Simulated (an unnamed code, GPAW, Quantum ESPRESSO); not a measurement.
# Bilayer T-SnS2: surface electronic structure, part 3 of 9

Aim: the bands that angle-resolved photoemission would see on bilayer T-SnS2, and the vacuum level.

unnamed code, Quantum ESPRESSO 7.5 and GPAW 26.7.0; DFT, PBEsol, plane-wave PAW, default files, scalar-relativistic (the session's first sound run).

So far, gap on the k-mesh (eV): step 3 (relaxation) 1.36.

### Step 4. Bands by layer (continued)

Sums over each group's atoms; left-over states aren't shared out by site. Site centres, by row:

```csv
group,element,shell,occupied states,centre of occupied part (eV),centre up to the window's top (eV)
layer 1,S,3s,1.782,-10.6,-9.461
layer 1,S,3p,4.526,-2.218,-1.257
layer 2,Sn,5s,1.221,-7.757,-3.967
layer 2,Sn,5p,2.015,-5.849,-0.7416
layer 2,Sn,4d,9.998,-20.69,-20.68
layer 3,S,3s,1.785,-10.61,-9.514
layer 3,S,3p,4.518,-2.325,-1.394
other layers,S,3s,3.567,-10.57,-9.465
other layers,S,3p,9.043,-2.243,-1.332
other layers,Sn,5s,1.222,-7.72,-3.934
other layers,Sn,5p,2.017,-5.803,-0.9035
other layers,Sn,4d,9.997,-20.65,-20.65
```

Shapes are the site's partial DOS without matrix elements, which overweights lines from ligand s bands. Emission peaks, by row:

```csv
line,energy (eV),height (%)
S K-beta,-6.752,13.37
S K-beta,-2.302,59.96
S K-beta,-0.5023,100
"S K-beta, E along x",-6.802,17.02
"S K-beta, E along x",-2.302,60.19
"S K-beta, E along x",-0.5023,88.35
"S K-beta, E along y",-6.802,17.02
"S K-beta, E along y",-2.302,60.19
"S K-beta, E along y",-0.5023,88.35
"S K-beta, E along z",-5.452,19.3
"S K-beta, E along z",-2.252,59.59
"S K-beta, E along z",-0.5523,123.5
"S L2,3",-11.2,100
"S L2,3",-5.552,11.23
"S L2,3",-2.452,5.172
```

Table of broadened DOS, unweighted empty DOS by E, zero at the valence-band maximum; read off at these points:

E (eV), broadened DOS, unweighted empty DOS (states/eV/cell) and a bar:
```
    -0.93       0.00 
    -0.73       0.00 
    -0.53       0.00 
    -0.33       0.00 
    -0.03       0.00 
     0.17       0.00 
     0.37       0.00 
     0.57       0.00 
     0.77       0.01 
     0.97       0.05 
     1.17       0.18 #
     1.47       0.63 #####
     1.67       1.06 ########
     1.87       1.50 ###########
     2.07       1.97 ###############
     2.27       2.57 ###################
     2.47       3.08 #######################
     2.57       3.18 ########################
     2.67       3.13 ########################
     2.87       2.61 ####################
     3.17       1.30 ##########
     3.37       0.57 ####
     3.57       0.22 ##
     3.77       0.18 #
     3.97       0.29 ##
     4.17       0.51 ####
     4.37       0.95 #######
     4.67       2.14 ################
     4.87       2.98 #######################
     5.07       3.58 ###########################
     5.27       3.96 ##############################
```

The spectra weight each projected shell by its atomic cross section (Dirac–Hartree–Slater) and angular factor, for unpolarised light with the analyser at 90° from the beam. Broadening, on top of any smearing of the DOS itself: a Gaussian of 0.6 eV and a Lorentzian of 0.1 eV plus 0.03 times the binding energy (full widths), Fermi edge at 20 K. Each atom is damped by exp[−depth/(λ cos θ)], θ = 0° from the normal, λ from the universal curve. Curves are cut 10 eV under the photon energy, above any shell that the free atom's threshold puts out of reach, or at the lower edge of the window: 10.1 eV at 21.2 eV, 22.8 eV at 40.8 eV, 22.8 eV at 250 eV, 22.8 eV at 1486.7 eV and 22.8 eV at 9251.7 eV. Dipole terms alone, which is rough above 3 keV; no background, satellites or final-state effects.

How the area divides among the shells (%):

```csv
shell,21.2 eV,40.8 eV,250 eV,1486.7 eV,9251.7 eV
S 3s,0.0,7.9,11.8,9.0,24.3
S 3p,91.6,8.9,25.0,5.1,2.2
Sn 5s,0.0,0.6,1.4,1.9,14.4
Sn 5p,8.4,1.4,0.9,1.8,6.5
Sn 4d,0.0,81.1,60.9,82.2,52.7
```

Cross sections used, in Mb an electron:

```csv
shell,21.2 eV,40.8 eV,250 eV,1486.7 eV,9251.7 eV
S 3s,-,0.21,0.029,9.8e-4,1.0e-5
S 3p,1.1,0.14,0.026,2.5e-4,5.0e-7
Sn 5s,0.0091,0.048,0.010,6.1e-4,1.8e-5
Sn 5p,0.64,0.081,0.0049,3.7e-4,5.4e-6
Sn 4d,-,1.2,0.074,0.0037,1.0e-5
```

Regions along c: top from 14.1 to 20.3 Å, middle from 10.0 to 14.1 Å.

States with weight above 0.08 nearest the zero at K of the zone, within the window kept, -7.2 to 6.2 eV (levels that the program groups as degenerate share a row):

```csv
E (eV),"weight, total","weight, top","weight, middle"
-3.89,1.00,0.44,0.52
-3.64,1.00,0.41,0.30
-3.37,1.00,0.06,0.43
-3.36,1.00,0.44,0.36
-1.21,1.00,0.29,0.37
-0.87,1.00,0.03,0.47
-0.85,1.00,0.66,0.33
-0.43,1.00,0.22,0.42
2.57,1.00,0.02,0.38
2.67,1.00,0.61,0.37
```

States with weight above 0.08 nearest the zero at Γ of the zone, within the window kept, -7.2 to 6.2 eV (levels that the program groups as degenerate share a row):

```csv
E (eV),"weight, total","weight, top","weight, middle"
-1.58,1.00,0.31,0.38
-0.65,2.00,0.56,1.17
-0.52,2.00,0.48,0.73
-0.39,1.00,0.31,0.37
-0.22,2.00,0.92,0.55
-0.11,2.00,0.32,0.97
2.26,1.00,0.34,0.32
3.03,1.00,0.35,0.31
3.65,1.00,0.34,0.44
3.77,1.00,0.26,0.33
```

States with weight above 0.08 nearest the zero at M of the zone, within the window kept, -7.2 to 6.2 eV (levels that the program groups as degenerate share a row):

```csv
E (eV),"weight, total","weight, top","weight, middle"
-2.48,1.00,0.36,0.42
-2.44,1.00,0.28,0.41
-2.33,1.00,0.27,0.33
-2.19,1.00,0.38,0.35
-0.87,1.00,0.24,0.34
-0.53,1.00,0.32,0.42
-0.51,1.00,0.36,0.39
-0.23,1.00,0.23,0.48
1.36,1.00,0.42,0.36
1.67,1.00,0.23,0.34
```

The largest force component on a free atom is 0.076 eV/Å. The relaxation held a dispersion term that this run leaves out, so the two needn't agree; the term doesn't enter the levels.

### Step 5. With spin–orbit coupling

This step: DFT, PBEsol, plane-wave PAW, default files, with spin-orbit coupling (unnamed code).

Spin–orbit coupling splits and shifts levels of heavy atoms, so the bands are solved again with spinors.

input.yaml

```yaml
crystal:
  lattice:
    - [3.6233817322, 0.0, 0.0]
    - [-1.8116908661, 3.1379406277, 0.0]
    - [0.0, 0.0, 24.0915385915]
  atoms:
    - { symbol: S, position: [0.3333333333, 0.6666666667, 0.6779640231] }
    - { symbol: Sn, position: [0.6666666667, 0.3333333333, 0.616725899] }
    - { symbol: S, position: [0.0, 0.0, 0.5554024291] }
    - { symbol: S, position: [0.6666666667, 0.3333333333, 0.4445942316] }
    - { symbol: Sn, position: [0.3333333333, 0.6666666667, 0.3833274173] }
    - { symbol: S, position: [0.0, 0.0, 0.322000449] }
kpoints:
  mp_grid: { grid: [12, 12, 1] }
  band_path:
    path:
      - [0.3333333333333, 0.3333333333333, 0.0]
      - [0.0, 0.0, 0.0]
      - [0.5, 0.0, 0.0]
      - [0.3333333333333, 0.3333333333333, 0.0]
    npoints: 20
scf:
  occupations: { method: fermi_dirac, width: 0.02 }
  n_extra_bands: 18
hamiltonian:
  xc: pbesol
  pseudopotentials: { kind: paw_fr }
output:
  forces: true
  write_potential: true
  volumetric_format: []
  fatbands: true
magnetization:
  noncollinear: true
  spin_orbit: true
```

Run with:

```
$ dft run input.yaml --threads 4 --pin off --max-ram 12288MiB --backend cpu --events-out ev --progress --plain --runs-dir out
```

Numbers of over 12 decimals in the logs are rounded to 6 here.

Output:

```text
[...]
non-collinear run that drives no moment, with spin-orbit: no starting moment large enough to seed its density (crystal.atoms[].spin), no starting occupations that ask for one, no magnetisation constraint and no magnetic field, so the semilocal B_xc is pinned to zero
Crystal: 6 atoms, lattice volume = 273.920 Å³
Basis set: ecut = 420 eV, 5301 PW (Γ), exchange–correlation on 50×50×324 points (8 copies of the dense FFT grid, shifted against one another)
Bands: 70, of which v1, the nominal top of the filled ones, is band 52 counted from 1 (51 counted from 0)
Symmetry: 6 space group operations + 6 with time reversal
[...]
k-points: 19 of 144 (time reversal used)
Projection manifold: j_resolved (fully-relativistic pseudo-atomic orbitals)
[...]
SCF iter   1: F=—  HF=-15446.703604 eV  |F-HF|=—  |Δ(HF+E_count)|=         —  Δρ=2.79e-2  dr2=2.92e0  dr2_m=0.00e0 (ungated)  ethr=3.10e-3  |M|=0.00e0 ∫|m|=0.00e0 μB  |m|>n=0.0e0 m-floor=0.0e0 τ_xc=0.0e0  β_m=0.30  ⟨swp⟩=9.6  Hψ=7657  notcnv=0  defer=38
[...]
spin=Noncollinear: Resta preconditioning applied to the charge; magnetization (m_x, m_y, m_z) channels mix plain (no charge-response kernel on spin).
SCF iter   2: F=—  HF=-15446.003431 eV  |F-HF|=—  |Δ(HF+E_count)|=   7.00e-1  Δρ=1.74e-2  dr2=7.99e-1  dr2_m=0.00e0 (ungated)  ethr=3.10e-3  |M|=0.00e0 ∫|m|=0.00e0 μB  |m|>n=0.0e0 m-floor=0.0e0 τ_xc=0.0e0  β_m=0.46  ⟨swp⟩=2.9  Hψ=2173  notcnv=0  defer=258
[...]
SCF iter  10: F=-15445.799711 eV  HF=-15445.799711 eV  |F-HF|=3.74e-8  |Δ(HF+E_count)|=   8.15e-8  Δρ=2.52e-6  dr2=6.16e-8  dr2_m=0.00e0 (ungated)  ethr=1.92e-10  |M|=0.00e0 ∫|m|=0.00e0 μB  |m|>n=0.0e0 m-floor=0.0e0 τ_xc=0.0e0  ⟨swp⟩=21.1  Hψ=13171  notcnv=0
SCF 1 converged in 10 iterations: F = -15445.799711 eV  dr2 = 6.16e-8
[...]
SCF converged after 10 iterations
Magnetization: |M| = 0.0000 μB,  M = (+0.0000, +0.0000, +0.0000) μB
Absolute magnetization: 0.0000 μB (∫|m|)
  site 0: m = (+0.0000, +0.0000, +0.0000) μB, |m| = 0.0000 μB  (R = 1.06 Å)
  site 1: m = (+0.0000, +0.0000, +0.0000) μB, |m| = 0.0000 μB  (R = 1.06 Å)
  site 2: m = (+0.0000, +0.0000, +0.0000) μB, |m| = 0.0000 μB  (R = 1.06 Å)
  site 3: m = (+0.0000, +0.0000, +0.0000) μB, |m| = 0.0000 μB  (R = 1.06 Å)
  site 4: m = (+0.0000, +0.0000, +0.0000) μB, |m| = 0.0000 μB  (R = 1.06 Å)
  site 5: m = (+0.0000, +0.0000, +0.0000) μB, |m| = 0.0000 μB  (R = 1.06 Å)
Free energy (F): -15445.799711 eV
[...]
Internal energy: -15445.799711 eV  (E = F + TS)
E sigma→0 (E₀):  -15445.799711 eV
Fermi energy:    0.504583 eV
[...]
--- Forces (eV/Å), atoms counted from 1 ---
  atom   1  S      0.00000000    -0.00000000     0.06446497
  atom   2  Sn     0.00000000    -0.00000000     0.07582790
  atom   3  S      0.00000000     0.00000000     0.01111081
  atom   4  S     -0.00000000     0.00000000    -0.01557944
  atom   5  Sn    -0.00000000     0.00000000    -0.07031211
  atom   6  S      0.00000000    -0.00000000    -0.06555073
  max |Σ_I F_I| component: 3.86e-5 eV/Å
--- Band table (eV; the first three rows and the last of 19) ---
  k-point 0: bands = [... 48 lower, -0.3293, -0.3293, -0.2828, -0.2828, 2.0660, 2.0660, 2.8328, 2.8328, ... 14 higher]
  k-point 1: bands = [... 48 lower, -0.3667, -0.3649, -0.2274, -0.2271, 2.4567, 2.4580, 2.9272, 2.9313, ... 14 higher]
  k-point 2: bands = [... 48 lower, -0.3626, -0.3561, -0.1936, -0.1930, 2.7040, 2.7069, 2.8352, 2.8369, ... 14 higher]
  k-point 18: bands = [... 48 lower, -1.0542, -1.0459, -0.6362, -0.6270, 2.3762, 2.3788, 2.4727, 2.4750, ... 14 higher]
```

The job ended after 82 s (4 threads of Intel Xeon Platinum 8488C (Sapphire Rapids), shared host; peak memory 2 GiB; 5.4 min of CPU time).

This step gave:

```yaml
free_energy: -15445.7997 eV
fermi_energy: 0.5046 eV
gap_on_the_path: 1.354 eV
least_direct_gap_on_the_path: 1.597 eV
valence_top_on_path: 0.0097 eV
ionisation_potential_upper_face: 6.650 eV
upper_vacuum_level_less_the_lowest_empty_level_kohn_sham_affinity: 5.287 eV
ionisation_potential_lower_face: 6.650 eV
```

Electronic bands along the path, in eV, zero at the valence-band maximum; v1 is the highest filled band, c1 the lowest empty one:

```csv
point,v4,v3,v2,v1,c1,c2,c3,c4
K,-0.86,-0.85,-0.44,-0.43,2.57,2.57,2.67,2.67
halfway,-0.57,-0.56,-0.02,-0.01,2.75,2.75,2.99,2.99
Γ,-0.14,-0.14,-0.09,-0.09,2.26,2.26,3.03,3.03
halfway,-0.21,-0.20,-0.05,-0.05,2.38,2.39,2.66,2.66
M,-0.51,-0.51,-0.23,-0.23,1.36,1.36,1.67,1.67
halfway,-0.65,-0.64,-0.38,-0.38,2.23,2.23,2.36,2.36
K,-0.86,-0.85,-0.44,-0.43,2.57,2.57,2.67,2.67
```

Of the projections kept (layer 1, layer 2, layer 3, remaining atoms, not projected), the largest for each band there; the rest of the weight can lie on other orbitals:

```csv
point,v4,v3,v2,v1,c1,c2,c3,c4
K,layer 1 0.63,layer 1 0.62,remaining atoms 0.55,remaining atoms 0.56,remaining atoms 0.93,remaining atoms 0.93,layer 2 0.33,layer 2 0.33
Γ,remaining atoms 0.64,remaining atoms 0.64,remaining atoms 0.64,remaining atoms 0.64,remaining atoms 0.48,remaining atoms 0.48,remaining atoms 0.46,remaining atoms 0.46
M,remaining atoms 0.45,remaining atoms 0.45,remaining atoms 0.55,remaining atoms 0.55,remaining atoms 0.29,remaining atoms 0.29,remaining atoms 0.60,remaining atoms 0.60
K,layer 1 0.63,layer 1 0.62,remaining atoms 0.55,remaining atoms 0.56,remaining atoms 0.93,remaining atoms 0.93,layer 2 0.33,layer 2 0.33
```

The two runs compared:

```csv
quantity,this run,base run,difference
"ionisation potential, upper face (eV)",6.6503,6.6559,-0.00560
upper vacuum level less the lowest empty level (Kohn–Sham affinity) (eV),5.287,5.2929,-0.00590
gap on the k-mesh (eV),1.3634,1.3629,4.3e-4
```

On this path the gap is indirect, 1.35 eV, with the valence top between K and Γ and the conduction bottom at M. The least direct gap is 1.60 eV.

(Part 3 of 9 ends here.)

[Logs are printed without paths, hosts, clocks, repeated set-up lines and the standing remarks that a program may print on its own settings, such as how far it seeks lower states.]

[Hosts, paths, dates, database ids (printed as entryN), source tags and the programs' standing remarks are cut or masked in the printed files.]

[Maps of the electrostatic potential energy from the unnamed code leave out the sawtooth potential of an applied field or a dipole correction, so their vacuum need not be flat; work functions include it.]
